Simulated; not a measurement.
# Effective band structure of C with a C vacancy, part 2 of 3

Aim: the bands of C with a C vacancy unfolded onto the small cell's zone, to see what the defect does to them.

DFT, r2SCAN, plane-wave PAW, default files, scalar-relativistic.

So far, gap on the k-mesh (eV): step 2 (the host crystal) 0.493.

### 3. Relaxation

System of this step: C. The cell holds 31 atoms: 31 C. Its edges and angles: a = 6.684 Å, b = 6.684 Å, c = 7.074 Å, α = 70.2°, β = 99.9°, γ = 94.6°. It derives from C. How the cell was made: vacancy; removed: C. Nearest the centre at fractional (0.250, 0.583, 0.833): C10 at 1.42 Å, C6 at 1.42 Å, C11 at 1.42 Å, C18 at 2.46 Å, C24 at 2.46 Å, C22 at 2.46 Å, C28 at 2.46 Å, C19 at 2.46 Å.

Atoms near a foreign or missing neighbour move off the ideal sites, so they are relaxed first.

The input, input.yaml:

```yaml
crystal:
  lattice:
    - [-2.8755709835, 4.91312976, -3.5028300786]
    - [-2.8755709835, -4.91312976, -3.5028300786]
    - [-5.6337102453, -2.45656488, 3.5028300786]
  atoms:
    - { symbol: C, position: [0.7500199538, 0.4167043312, 0.166631245] }
    - { symbol: C, position: [0.6875199538, 0.2292043312, 0.916631245] }
    - { symbol: C, position: [0.6250199538, 0.0417043312, 0.666631245] }
    - { symbol: C, position: [0.5000199538, 0.6667043312, 0.166631245] }
    - { symbol: C, position: [0.5625199538, 0.8542043312, 0.416631245] }
    - { symbol: C, position: [0.4375199538, 0.4792043312, 0.916631245] }
    - { symbol: C, position: [0.3750199538, 0.2917043312, 0.666631245] }
    - { symbol: C, position: [0.2500199538, 0.9167043312, 0.166631245] }
    - { symbol: C, position: [0.3125199538, 0.1042043312, 0.416631245] }
    - { symbol: C, position: [0.1875199538, 0.7292043312, 0.916631245] }
    - { symbol: C, position: [0.1250199537, 0.5417043312, 0.666631245] }
    - { symbol: C, position: [1.99537e-05, 0.1667043312, 0.166631245] }
    - { symbol: C, position: [0.0625199538, 0.3542043312, 0.416631245] }
    - { symbol: C, position: [0.9375199538, 0.9792043312, 0.916631245] }
    - { symbol: C, position: [0.8750199538, 0.7917043312, 0.666631245] }
    - { symbol: C, position: [0.8125199538, 0.6042043312, 0.416631245] }
    - { symbol: C, position: [0.6249800462, 0.7082956688, 0.333368755] }
    - { symbol: C, position: [0.5624800462, 0.5207956688, 0.083368755] }
    - { symbol: C, position: [0.4999800462, 0.3332956688, 0.833368755] }
    - { symbol: C, position: [0.3749800462, 0.9582956688, 0.333368755] }
    - { symbol: C, position: [0.4374800462, 0.1457956688, 0.583368755] }
    - { symbol: C, position: [0.3124800463, 0.7707956688, 0.083368755] }
    - { symbol: C, position: [0.1249800463, 0.2082956688, 0.333368755] }
    - { symbol: C, position: [0.1874800463, 0.3957956688, 0.583368755] }
    - { symbol: C, position: [0.0624800463, 0.0207956688, 0.083368755] }
    - { symbol: C, position: [0.9999800462, 0.8332956688, 0.833368755] }
    - { symbol: C, position: [0.8749800462, 0.4582956688, 0.333368755] }
    - { symbol: C, position: [0.9374800462, 0.6457956688, 0.583368755] }
    - { symbol: C, position: [0.8124800462, 0.2707956688, 0.083368755] }
    - { symbol: C, position: [0.7499800462, 0.0832956688, 0.833368755] }
    - { symbol: C, position: [0.6874800462, 0.8957956688, 0.583368755] }
kpoints:
  mp_grid: { grid: [4, 6, 4] }
scf:
  occupations: { method: fermi_dirac, width: 0.05 }
  n_extra_bands: 31
hamiltonian:
  xc: r2scan
  pseudopotentials: { kind: paw }
output:
  forces: true
relax:
  f_tol: 0.04
  max_steps: 40
```

Started as:

```console
> dft run input.yaml --threads 4 --pin off --max-ram 12288MiB --backend cpu --events-out ev --progress --plain --runs-dir out
```

Numbers of over 12 decimals in the logs are rounded to 6 here.

Output:

```text
[...]
Crystal: 31 atoms, lattice volume = 292.887 Å³
Basis set: ecut = 500 eV, 7437 PW (Γ), exchange–correlation on 200×200×216 points (64 copies of the dense FFT grid, shifted against one another)
Bands: 93, of which v1, the nominal top of the filled ones, is band 62 counted from 1 (61 counted from 0)
Symmetry: 1 space group operations
[...]
k-points: 52 of 96 (time reversal used)
[...]
SCF iter   1: F=—  HF=-7792.545190 eV  |F-HF|=—  |Δ(HF+E_count)|=         —  Δρ=1.28e-2  dr2=5.57e-1  dr2_τ=5.98e0  ethr=1.77e-3  ⟨swp⟩=7.7  Hψ=24522  notcnv=0  defer=920
[...]
SCF iter   8: F=-7793.034760 eV  HF=-7793.034784 eV  |F-HF|=2.37e-5  |Δ(HF+E_count)|=   1.07e-6  Δρ=9.13e-5  dr2=3.35e-5  dr2_τ=8.55e-7  ethr=3.23e-8  ⟨swp⟩=3.0  Hψ=14256  notcnv=0
SCF 1 converged in 8 iterations: F = -7793.034760 eV  dr2 = 3.35e-5
[...]
relax step   1: F+E_penalty+E_count = -7793.03476014 eV  Δ(F+E_penalty+E_count) = +0.000e0 eV  max|allowed force component| = 2.221e0 eV/Å  Δτ_max = 0.0000 Å  (8 SCF iters, dr2 threshold 4.00e-5 eV, accepted)
[...]
iter 1 solved again at ethr=2.00e-5 eV; its pass at ethr=3.10e-3 eV (dr2=2.48e-2 eV) is discarded
[...]
SCF iter   5: F=-7793.276053 eV  HF=-7793.276062 eV  |F-HF|=9.65e-6  |Δ(HF+E_count)|=   6.09e-6  Δρ=5.67e-5  dr2=1.38e-5  dr2_τ=4.24e-7  ethr=4.71e-8  ⟨swp⟩=4.0  Hψ=13530  notcnv=0
SCF 2 converged in 5 iterations: F = -7793.276053 eV  dr2 = 1.38e-5
[...]
relax step   2: F+E_penalty+E_count = -7793.27605270 eV  Δ(F+E_penalty+E_count) = -2.413e-1 eV  max|allowed force component| = 1.115e0 eV/Å  Δτ_max = 0.0259 Å  (5 SCF iters, dr2 threshold 1.00e-4 eV, accepted)
SCF iter   1: F=—  HF=-7793.368572 eV  |F-HF|=—  |Δ(HF+E_count)|=         —  Δρ=4.33e-3  dr2=4.81e-2  dr2_τ=4.15e-2  ethr=1.88e-4  ⟨swp⟩=3.8  Hψ=10644  notcnv=0  defer=1137
[...]
SCF iter   6: F=-7793.366737 eV  HF=-7793.366754 eV  |F-HF|=1.68e-5  |Δ(HF+E_count)|=   4.57e-6  Δρ=8.23e-5  dr2=2.42e-5  dr2_τ=1.23e-6  ethr=6.26e-8  ⟨swp⟩=2.9  Hψ=14845  notcnv=0
SCF 3 converged in 6 iterations: F = -7793.366737 eV  dr2 = 2.42e-5
[...]
relax step   3: F+E_penalty+E_count = -7793.36673712 eV  Δ(F+E_penalty+E_count) = -9.068e-2 eV  max|allowed force component| = 1.527e-1 eV/Å  Δτ_max = 0.0315 Å  (6 SCF iters, dr2 threshold 7.77e-5 eV, accepted)
[... from here on, the SCF cycles and remarks between the steps are left out ...]
relax step   4: F+E_penalty+E_count = -7793.37006592 eV  Δ(F+E_penalty+E_count) = -3.329e-3 eV  max|allowed force component| = 7.354e-2 eV/Å  Δτ_max = 0.0135 Å  (10 SCF iters, accepted)
relax step   5: F+E_penalty+E_count = -7793.39258596 eV  Δ(F+E_penalty+E_count) = -2.252e-2 eV  max|allowed force component| = 2.395e-1 eV/Å  Δτ_max = 0.0984 Å  (10 SCF iters, accepted)
relax step   6: F+E_penalty+E_count = -7793.42190007 eV  Δ(F+E_penalty+E_count) = -2.931e-2 eV  max|allowed force component| = 2.775e-1 eV/Å  Δτ_max = 0.0587 Å  (6 SCF iters, dr2 threshold 1.33e-5 eV, accepted)
relax step   7: F+E_penalty+E_count = -7793.43036008 eV  Δ(F+E_penalty+E_count) = -8.460e-3 eV  max|allowed force component| = 4.888e-1 eV/Å  Δτ_max = 0.1953 Å  (7 SCF iters, dr2 threshold 7.70e-5 eV, accepted)
relax step   8: F+E_penalty+E_count = -7793.45761916 eV  Δ(F+E_penalty+E_count) = -2.726e-2 eV  max|allowed force component| = 4.727e-1 eV/Å  Δτ_max = 0.0980 Å  (6 SCF iters, dr2 threshold 1.00e-4 eV, accepted)
relax step   9: F+E_penalty+E_count = -7793.35957028 eV  Δ(F+E_penalty+E_count) = +9.805e-2 eV  max|allowed force component| = 9.445e-1 eV/Å  Δτ_max = 0.2000 Å  (7 SCF iters, dr2 threshold 1.00e-4 eV, rejected (line search))
relax step  10: F+E_penalty+E_count = -7793.48362718 eV  Δ(F+E_penalty+E_count) = -2.601e-2 eV  max|allowed force component| = 1.214e-1 eV/Å  Δτ_max = 0.0702 Å  (9 SCF iters, accepted)
relax step  11: F+E_penalty+E_count = -7793.48925478 eV  Δ(F+E_penalty+E_count) = -5.628e-3 eV  max|allowed force component| = 1.949e-1 eV/Å  Δτ_max = 0.0339 Å  (8 SCF iters, accepted)
relax step  12: F+E_penalty+E_count = -7793.49260850 eV  Δ(F+E_penalty+E_count) = -3.354e-3 eV  max|allowed force component| = 1.499e-1 eV/Å  Δτ_max = 0.0307 Å  (7 SCF iters, dr2 threshold 2.50e-6 eV, accepted)
relax step  13: F+E_penalty+E_count = -7793.49444917 eV  Δ(F+E_penalty+E_count) = -1.841e-3 eV  max|allowed force component| = 7.014e-2 eV/Å  Δτ_max = 0.0163 Å  (4 SCF iters, dr2 threshold 1.33e-5 eV, accepted)
SCF iter   1: F=—  HF=-7793.494504 eV  |F-HF|=—  |Δ(HF+E_count)|=         —  Δρ=8.81e-4  dr2=1.60e-3  dr2_τ=1.61e-3  ethr=8.47e-6  ⟨swp⟩=2.0  Hψ=9644  notcnv=0  defer=1135
[...]
SCF iter   7: F=-7793.494853 eV  HF=-7793.494853 eV  |F-HF|=2.36e-8  |Δ(HF+E_count)|=   6.14e-9  Δρ=3.15e-6  dr2=5.68e-8  dr2_τ=3.95e-9  ethr=8.06e-11  ⟨swp⟩=4.0  Hψ=14286  notcnv=0
SCF 14 converged in 7 iterations: F = -7793.494853 eV  dr2 = 5.68e-8
relax step  14: F+E_penalty+E_count = -7793.49485268 eV  Δ(F+E_penalty+E_count) = -4.035e-4 eV  max|allowed force component| = 1.830e-2 eV/Å  Δτ_max = 0.0088 Å  (7 SCF iters, accepted)
[...]
SCF iter   2: F=-7793.494853 eV  HF=-7793.494853 eV  |F-HF|=7.77e-9  |Δ(HF+E_count)|=   1.15e-9  Δρ=1.56e-6  dr2=2.50e-8  dr2_τ=6.84e-10  ethr=4.58e-11  ⟨swp⟩=3.0  Hψ=11413  notcnv=0
SCF 15 converged in 2 iterations: F = -7793.494853 eV  dr2 = 2.50e-8
SCF converged after 2 iterations
Free energy (F): -7793.494853 eV
[...]
Internal energy: -7793.485595 eV  (E = F + TS)
E sigma→0 (E₀):  -7793.490224 eV
Entropy (-TS):   -0.009258 eV (-0.299 meV/atom)
Fermi energy:    6.107368 eV
[...]
--- Forces (eV/Å), atoms counted from 1 ---
  atom   1  C      0.01126278     0.00202315     0.00034567
  atom   2  C     -0.00353586    -0.00121990     0.00136757
  atom   3  C     -0.00589940     0.00593696    -0.00048697
  atom   4  C     -0.00431876     0.00886074    -0.00108168
  atom   5  C     -0.00441788     0.00410329     0.00012316
  atom   6  C     -0.00813264    -0.00823075    -0.01095357
  atom   7  C      0.00236006    -0.01177093     0.00064638
  atom   8  C      0.00845778    -0.00530493     0.00051740
  atom   9  C      0.00159965    -0.00024747     0.00080560
  atom  10  C      0.00917069    -0.01221635    -0.00235155
  atom  11  C      0.01272026     0.01024891     0.01459722
  atom  12  C      0.00686621    -0.00717324    -0.00104901
  atom  13  C      0.00415468    -0.00023469    -0.00157368
  atom  14  C     -0.00524523     0.00601839     0.00155581
  atom  15  C     -0.00984878    -0.00715226    -0.00147895
  atom  16  C      0.00455228     0.00051339    -0.00013802
  atom  17  C     -0.00083831     0.00593714    -0.00025496
  atom  18  C      0.00959334     0.01524482     0.00341189
  atom  19  C     -0.00594763    -0.00445242     0.00276721
  atom  20  C      0.00076922    -0.00625562    -0.00005276
  atom  21  C      0.00051592    -0.00259510    -0.00001993
  atom  22  C      0.00277333     0.00425021     0.00122593
  atom  23  C     -0.00810028    -0.00584291    -0.00025431
  atom  24  C     -0.01829969     0.01277309    -0.00343131
  atom  25  C      0.00796735     0.00415182    -0.00112693
  atom  26  C      0.00803419     0.00390446     0.00054356
  atom  27  C     -0.00094953     0.00392525    -0.00045589
  atom  28  C     -0.01103835    -0.00765313    -0.00420112
  atom  29  C     -0.00416628    -0.00660612     0.00046037
  atom  30  C      0.00935669     0.00001657     0.00016506
  atom  31  C     -0.00946043    -0.00092690     0.00035363
  max |Σ_I F_I| component: 4.46e-5 eV/Å
--- Relaxed structure (14 steps of the walk, 13 accepted, 0 SCFs on fresh bases) ---
  F+E_penalty+E_count = -7793.49485268 eV   max|allowed force component| = 1.830e-2 eV/Å
  atoms:
    - { symbol: C, position: [0.755466, 0.418424, 0.166190] }
    - { symbol: C, position: [0.693217, 0.232661, 0.914668] }
    - { symbol: C, position: [0.623521, 0.044856, 0.664732] }
    - { symbol: C, position: [0.500845, 0.666017, 0.163875] }
    - { symbol: C, position: [0.558188, 0.852553, 0.415374] }
    - { symbol: C, position: [0.477521, 0.513643, 0.888831] }
    - { symbol: C, position: [0.375666, 0.293668, 0.668168] }
    - { symbol: C, position: [0.244412, 0.905461, 0.165760] }
    - { symbol: C, position: [0.308486, 0.098641, 0.419617] }
    - { symbol: C, position: [0.172744, 0.710400, 0.914223] }
    - { symbol: C, position: [0.114048, 0.538647, 0.686352] }
    - { symbol: C, position: [0.000795992, 0.163812, 0.170954] }
    - { symbol: C, position: [0.060783, 0.351625, 0.428623] }
    - { symbol: C, position: [0.937629, 0.977579, 0.916342] }
    - { symbol: C, position: [0.868791, 0.797427, 0.662080] }
    - { symbol: C, position: [0.812985, 0.605407, 0.417379] }
    - { symbol: C, position: [0.623013, 0.707674, 0.332304] }
    - { symbol: C, position: [0.572285, 0.532512, 0.072614] }
    - { symbol: C, position: [0.509220, 0.346567, 0.824171] }
    - { symbol: C, position: [0.369768, 0.951913, 0.332711] }
    - { symbol: C, position: [0.434402, 0.145624, 0.584852] }
    - { symbol: C, position: [0.305449, 0.753636, 0.079242] }
    - { symbol: C, position: [0.123033, 0.204968, 0.341105] }
    - { symbol: C, position: [0.185160, 0.395200, 0.602007] }
    - { symbol: C, position: [0.060408, 0.015169, 0.085875] }
    - { symbol: C, position: [0.998355, 0.830868, 0.829344] }
    - { symbol: C, position: [0.875415, 0.456763, 0.338540] }
    - { symbol: C, position: [0.936650, 0.648782, 0.586678] }
    - { symbol: C, position: [0.817059, 0.272753, 0.082750] }
    - { symbol: C, position: [0.750990, 0.084176, 0.831478] }
    - { symbol: C, position: [0.683715, 0.899276, 0.579793] }
```

Elapsed: 6.8 min, on 4 threads of Intel Xeon Platinum 8488C (Sapphire Rapids), shared host; peak memory 2.4 GiB.

The steps of the relaxation:

```tsv
step	energy less that of the first step (eV)	largest force component (eV/Å)
1	0.0000	2.2215
2	-0.2413	1.1147
3	-0.3320	0.1527
4	-0.3353	0.0735
5	-0.3578	0.2395
6	-0.3871	0.2775
7	-0.3956	0.4888
8	-0.4229	0.4727
9	-0.3248	0.9445
10	-0.4489	0.1214
11	-0.4545	0.1949
12	-0.4578	0.1499
13	-0.4597	0.0701
14	-0.4601	0.0183
```

Relaxation step 9 was tried and not accepted.

The atoms that moved most (Å):

```tsv
atom	dx	dy	dz	length
C6	-0.057	0.096	-0.358	0.375
C11	-0.071	-0.087	0.118	0.163
C10	0.110	0.026	0.109	0.157
C24	-0.097	-0.054	0.076	0.134
C22	0.093	0.060	0.070	0.131
C18	-0.001	0.017	-0.113	0.114
C19	-0.013	0.003	-0.111	0.112
C13	-0.055	-0.025	0.057	0.083
```

This step gave:

- free energy: -7793.4949 eV
- energy at zero smearing: -7793.4902 eV
- smearing term TS: 0.009258 eV
- Fermi energy: 6.107 eV
- gap by band count: 0.1154 eV
- symmetry operations: 1

The relaxation ends 15 meV an atom lower, with a largest force component of 0.018 eV/Å.

[end of part 2 of 3]

[Logs are printed without paths, hosts, clocks, repeated set-up lines and the standing remarks that a program may print on its own settings, such as how far it seeks lower states.]

[Hosts, paths, dates, database ids (printed as entryN), source tags and the programs' standing remarks are cut or masked in the printed files.]

[Maps of the electrostatic potential energy from the program leave out the sawtooth potential of an applied field or a dipole correction, so their vacuum need not be flat; work functions include it.]
